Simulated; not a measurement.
# Ge_Zn (−1) in a 54-atom cell of ZnS (F-43m), part 2 of 2

Aim: the structure, spin and electronic states of Ge_Zn in ZnS (F-43m) with charge −1. The model is a cell of 54 host atoms with 1 Zn taken out and 1 Ge put in.

Plane-wave PAW DFT, r2SCAN; relaxation and single points of a defect supercell at fixed charge in a uniform background.

So far: Set-up; Relaxation, r2SCAN.

### 3. Levels and charges at this geometry

Level of this step: plane-wave PAW DFT, r2SCAN; single point of a charged defect supercell on the structure relaxed with r2SCAN; PAW set soft_1.

The relaxed structure is kept and the sampling changed to a 2×2×2 shifted mesh. This run also reports how far each state near the gap is spread, and the spin density at the nuclei.

The sampling is now a 2×2×2 shifted mesh.

Input file qm1_M1.point/input.yaml:

```yaml
crystal:
  checkpoint: "../qm1_M1.relax.run"
  host: checkpoint
total_charge: -1
basis:
  ecutwfc: 500
  xc_grid: 2
hamiltonian:
  xc: r2scan
  pseudopotentials: { kind: paw, paw: { folder: soft_1 } }
kpoints:
  mp_grid: { grid: [2, 2, 2], shift: [0.5, 0.5, 0.5] }
magnetization:
  spin_polarized: true
  initial_magnetization: 1
  spin_locking: { lock_magnetization: hard }
scf:
  occupations: { method: fermi_dirac, width: 0.01 }
  max_iter: 100
output:
  forces: true
  eigenvalues: true
  charged_corrections:
    epsilon: 6.09
    static_epsilon: 9.21
    defect_position: [0.666667, 0.333333, 0.666667]
  eigenstates: { localisation: true }
  populations: true
  efg: {}
checkpoint:
  read: "../qm1_M1.relax.run"
  write: "../qm1_M1.point.run"
  compress: false
  write_wavefunctions: false
  write_every: 100000
```

On the command line:

```bash
$ dft run input.yaml --threads 4 --pin off --max-ram 15073MiB --backend cpu --events-out ev --progress --plain --runs-dir out
```

Numbers of over 12 decimals in the logs are rounded to 6 here.

What it wrote:

```text
[...]
crystal.checkpoint: the structure is that of <dir>, a `relax` run, at its step 11: its result, under r2scan at a charge of -1 e; 54 atoms read, 0 with a starting moment; crystal.structure_sha256 for this input is
[...]
Crystal: 54 atoms, lattice volume = 1057.178 Å³
Basis set: ecut = 500 eV, 26813 PW (Γ), exchange–correlation on 180×180×180 points (8 copies of the dense FFT grid, shifted against one another)
Bands: 299, of which v1, the nominal top of the filled ones, is band 245 counted from 1 (244 counted from 0)
Symmetry: 1 space group operations
[...]
k-points: 4 of 8 (time reversal used)
[...]
Stability of the state it starts from, as read at its close in the collinear treatment: not read, because the mixer in use, unlike msr1, does not test its closes by its own steps (another_mixer); its run was given moments
Starting moments: Σ|m| = 1 μB on 54 of 54 sites; this step starts from the density that it was given
[...]
SCF iter  12: F=-115269.000571 eV  HF=-115269.000571 eV  |F-HF|=5.25e-9  |Δ(HF+E_count)|=   9.40e-9  Δρ=5.91e-7 (↑5.91e-7 ↓5.85e-7)  dr2=1.02e-8  dr2_τ=4.51e-11  dr2_m=2.01e-10  M=1.000 μB ∫|m|=1.119 μB  ethr=5.04e-12  ⟨swp⟩=3.0  Hψ=6320  notcnv=0
SCF 1 converged in 12 iterations: F = -115269.000571 eV  dr2 = 1.02e-8
[...]
this state was not tested for a lower state beside it, because the mixer in use, unlike msr1, does not test its closes by its own steps (another_mixer; see scf.mixing.algorithm and scf.lower_state_search)
SCF converged after 12 iterations
Magnetization: 1.0000 μB (245.0000 up, 244.0000 down)
Absolute magnetization: 1.1252 μB (∫|ρ↑−ρ↓|, with the PAW one-centre terms)
[...]
Per-site moments (μB) at R_I (Å): [(0.00119764, 0.959125), (-0.000450576, 0.954473), (-1.6756106427248484e-5, 0.962628), [... 51 left out ...]
Free energy (F): -115269.000571 eV
[...]
Internal energy: -115269.000571 eV  (E = F + TS)
E sigma→0 (E₀):  -115269.000571 eV
Fermi energy:    8.509549 (↑ 8.532985, ↓ 7.869284) eV
[...]
--- Forces (eV/Å), atoms counted from 1 ---
  atom   1  Zn     0.02355124     0.01436422     0.02116807
  atom   2  S      0.01494123    -0.04175935     0.01545947
  [... 19 atoms left out ...]
  atom  22  S     -0.05836817    -0.05770635    -0.05766974
  [... 1 atom left out ...]
  atom  24  S      0.00911908     0.00934143    -0.12626458
  [... 3 atoms left out ...]
  atom  28  S      0.01067398    -0.12531247     0.00839405
  atom  29  Zn     0.02351912     0.03213159     0.03132216
  [... 10 atoms left out ...]
  atom  40  S     -0.12785423     0.01138307     0.00851165
  atom  41  Zn     0.03158337     0.02340911     0.03163837
  [... 1 atom left out ...]
  atom  43  Zn     0.00879412     0.00850076     0.01748536
  [... 1 atom left out ...]
  atom  45  Zn     0.03181061     0.03232467     0.02297316
  [... 1 atom left out ...]
  atom  47  Ge     0.03416454     0.03379101     0.03069807
  [... 5 atoms left out ...]
  atom  53  Zn     0.00817219     0.01793658     0.00915326
  [... 1 atom left out ...]
  max |Σ_I F_I| component: 1.67e-3 eV/Å
--- PAW observables at the nuclei: V_zz in 10²¹ V/m², potentials from the cell's mean, atoms counted from 1 ---
  [... 42 lines on atoms farther from the defect left out ...]
  atom  22  S  V_zz =    -4.743080   η = 0.0010   by run symmetry: allowed
            electrostatic potential = -1633.393700 V   contact ρ = 19867.737099 e/Å³   contact ρ_s (e/Å³): all electrons +1.585483, valence +1.551577
  [... 2 lines on atoms farther from the defect left out ...]
  atom  24  S  V_zz =    -4.889036   η = 0.0926   by run symmetry: allowed
[...]
atom  28  S  V_zz =    -4.897875   η = 0.0913   by run symmetry: allowed
[...]
atom  29  Zn V_zz =    -3.379001   η = 0.5008   by run symmetry: allowed
[...]
atom  40  S  V_zz =    -4.871913   η = 0.0931   by run symmetry: allowed
[...]
atom  41  Zn V_zz =    -3.380184   η = 0.5029   by run symmetry: allowed
[...]
atom  43  Zn V_zz =    -1.188125   η = 0.4604   by run symmetry: allowed
[...]
atom  45  Zn V_zz =    -3.378921   η = 0.5028   by run symmetry: allowed
[...]
atom  47  Ge V_zz =   -22.112392   η = 0.0011   by run symmetry: allowed
[...]
atom  53  Zn V_zz =    -1.186330   η = 0.4609   by run symmetry: allowed
[...]
--- Charged-cell corrections in eV (Makov–Payne, q = -1.000 e, ε = 6.090 of the electrons, 9.210 with the ions) ---
[...]
E_corr1          = +0.335193  (monopole, q²α_M/2εL)
  F Makov-Payne    = n/a  (the rows are of the electrons' constant alone; dft place-levels tells what screens the charge)
[...]
--- Band table (eV; the first three rows and the last of 8) ---
[...]
[... further k-points left out ...]
--- Löwdin populations: 54 sites ---
  site symbol       q [e]    m [muB]
     0     Zn     10.6783     0.0012
     1      S      7.1378    -0.0008
  [... 19 atoms left out ...]
    21      S      7.0564     0.0525
  [... 1 atom left out ...]
    23      S      6.9326     0.0299
  [... 3 atoms left out ...]
    27      S      6.9326     0.0300
    28     Zn     10.6829     0.0015
  [... 10 atoms left out ...]
    39      S      6.9323     0.0298
    40     Zn     10.6830     0.0016
  [... 1 atom left out ...]
    42     Zn     10.6658     0.0015
  [... 1 atom left out ...]
    44     Zn     10.6830     0.0016
  [... 1 atom left out ...]
    46     Ge     14.1680     0.6763
  [... 5 atoms left out ...]
    52     Zn     10.6658     0.0015
  [... 1 atom left out ...]
  spilling = 0.010650 (of n_electrons = 489.000000)
```

It took 6.8 min on 4 threads of Arm Neoverse V2, shared host; peak memory 8.2 GiB; 26 min of CPU time.

In the SCF lines HF is the Harris–Foulkes energy and dr2 the Hartree energy of the density residual, in eV; the loop may stop once dr2 is under the threshold and the program's other checks hold. Hψ counts applications of the Hamiltonian.

Under r2SCAN at a 2×2×2 shifted mesh the largest force component on this structure is 0.13 eV/Å, so it isn't at rest in these settings.

From eigenstates.tsv, first k-point; energies on the run's zero. The participation number counts the atoms that a state is spread over, of 54; bands count from 0.

| spin | band | energy (eV) | occupation | participation | largest share on | share |
| --- | --- | --- | --- | --- | --- | --- |
| down | 238 | 5.137 | 1.00 | 40.3 | S22 | 0.05 |
| down | 239 | 5.138 | 1.00 | 40.3 | S22 | 0.05 |
| down | 240 | 5.218 | 1.00 | 10.2 | S22 | 0.28 |
| down | 241 | 5.548 | 1.00 | 40.0 | S22 | 0.05 |
| down | 242 | 5.549 | 1.00 | 40.0 | S22 | 0.05 |
| down | 243 | 6.497 | 1.00 | 6.4 | Ge47 | 0.25 |
| down | 244 | 8.797 | 0.00 | 50.7 | Ge47 | 0.03 |
| down | 245 | 9.175 | 0.00 | 9.0 | Ge47 | 0.31 |
| down | 246 | 9.531 | 0.00 | 45.8 | Zn7 | 0.03 |
| down | 247 | 9.707 | 0.00 | 41.3 | Zn21 | 0.05 |
| down | 248 | 9.731 | 0.00 | 27.5 | Ge47 | 0.13 |
| up | 239 | 5.127 | 1.00 | 40.6 | S22 | 0.05 |
| up | 240 | 5.169 | 1.00 | 12.8 | S22 | 0.24 |
| up | 241 | 5.539 | 1.00 | 40.2 | S22 | 0.05 |
| up | 242 | 5.539 | 1.00 | 40.2 | S22 | 0.05 |
| up | 243 | 6.275 | 1.00 | 6.7 | Ge47 | 0.22 |
| up | 244 | 8.147 | 1.00 | 4.7 | Ge47 | 0.44 |
| up | 245 | 8.843 | 0.00 | 50.9 | Zn3 | 0.03 |
| up | 246 | 9.506 | 0.00 | 46.3 | Zn33 | 0.03 |
| up | 247 | 9.660 | 0.00 | 17.3 | Ge47 | 0.19 |
| up | 248 | 9.661 | 0.00 | 17.5 | Ge47 | 0.19 |
| up | 249 | 9.681 | 0.00 | 41.2 | Zn21 | 0.06 |

Under r2SCAN at the first k-point of a 2×2×2 shifted mesh, the highest filled state is spin up, spread over 5 of 54 atoms, and the lowest empty one, 0.65 eV above it, is spin down, spread over 51 of 54 atoms.

Valence electrons by atom (Löwdin), nearest atoms first, with the excess over far atoms of the same element, which can also hold differences between inequivalent host sites (the log counts sites from 0):

| atom | distance from the centre (Å) | electrons | excess |
| --- | --- | --- | --- |
| Ge47 | 0.91 | 14.168 | - |
| S22 | 2.19 | 7.056 | -0.085 |
| S28 | 2.63 | 6.933 | -0.208 |
| S40 | 2.64 | 6.932 | -0.209 |
| S24 | 2.64 | 6.933 | -0.208 |
| Zn29 | 3.73 | 10.683 | 0.004 |
| Zn45 | 3.73 | 10.683 | 0.004 |
| Zn41 | 3.73 | 10.683 | 0.004 |

The largest moments in the atoms' spheres: Ge47 0.24, S22 0.04, S28 0.02, S24 0.02, S40 0.02, S30 0.01 μB.

Isotropic hyperfine couplings from the contact spin densities (Fermi contact term with core polarisation, no dipolar part), the largest:

| atom | isotope | distance from the centre (Å) | contact spin density (e/Å³) | A (MHz) |
| --- | --- | --- | --- | --- |
| S22 | 33S | 2.19 | 1.59 | 80.7 |
| Ge47 | 73Ge | 0.91 | 2.90 | -67.3 |
| S30 | 33S | 4.46 | 0.534 | 27.2 |
| S46 | 33S | 4.46 | 0.531 | 27.0 |
| S42 | 33S | 4.47 | 0.530 | 27.0 |
| S34 | 33S | 5.84 | 0.148 | 7.5 |
| S20 | 33S | 5.83 | 0.148 | 7.5 |
| S4 | 33S | 5.83 | 0.148 | 7.5 |
| Zn49 | 67Zn | 6.57 | 0.179 | 7.4 |
| Zn17 | 67Zn | 6.57 | 0.178 | 7.4 |

From the caveats of place-levels on the r2SCAN run of this state at a 2×2×2 shifted mesh, each cut to its opening words:

- charge −1 (1 μB): a band-filling correction moves a carrier to the host's band edge, which changes its energy by -0.055 eV
- charge −1 (1 μB): its alignment with the host at atomic sites is doubtful: the mean over the far sites moves by +0.1268 eV from their farther parts to their nearer, more than [...]
- charge −1 (1 μB): flagged: stability check not made

### 4. Outcome

| Property | Result |
| --- | --- |
| charge | −1 |
| total moment | 1.00 μB, locked in the input |
| energy gained in the first finished relaxation of this state as set up | 1.86 eV, from the randomly displaced start |
| largest displacement from the ideal sites | 0.91 Å |
| neighbours of Ge47 | S 2.51, S 2.51, S 2.51, S 3.10, Zn 3.11, Zn 3.11, Zn 3.11 Å |
| move of Ge47 off its site | 0.91 Å |
| highest filled state at the first k-point | spin up, spread over 5 of 54 atoms |
| lowest empty state at the first k-point | 0.65 eV above it, spin down, spread over 51 of 54 atoms |

In words: At charge −1 the cell relaxes by 1.86 eV from its start (a figure that depends in part on that start) in its first finished relaxation; after the last one (r2SCAN) atoms stand up to 0.91 Å from the ideal sites; at the first k-point the highest filled state is spread over 5 of 54 atoms and the lowest empty one lies 0.65 eV above it. place-levels (r2SCAN) holds charge −1 at 1 μB, and puts (0/−1) at 2.99 eV (with band filling) above the valence top, with a gap of 2.70 eV. The energy fell by 1.859 eV from the randomly displaced start; against the sites as typed, Ge47 ends farthest off, by 0.91 Å, once the mean shift is taken out. Ge47 ends 0.91 Å from where it was put, so the defect's name tells the start alone. Against a neutral run at the same places, place-levels reads the difference in charge as narrow (0.65 Å where it is widest against the cell, wide from 1.62 Å); the carrier so read can be that of either run. Under r2SCAN at a 2×2×2 shifted mesh, the place-levels run that reads this state adds a band-filling term of -0.06 eV, which it does where it finds carriers beyond a band edge of the host. Limits: r2SCAN makes the gap too small and tends to spread out bound carriers; force components of up to 0.13 eV/Å remain in a run at the final settings.

[Logs are printed without paths, hosts, clocks, repeated set-up lines and the standing remarks that a program may print on its own settings, such as how far it seeks lower states.]

[Hosts, paths, dates, database ids (printed as entryN), source tags and the programs' standing remarks are cut or masked in the printed files.]

[A defect's name tells the site on which it was built; relaxed atoms can leave that site.]

[For some hosts the program warned that the k-mesh of the response run may be too coarse for force constants and the static dielectric constant; such warnings are not shown here.]
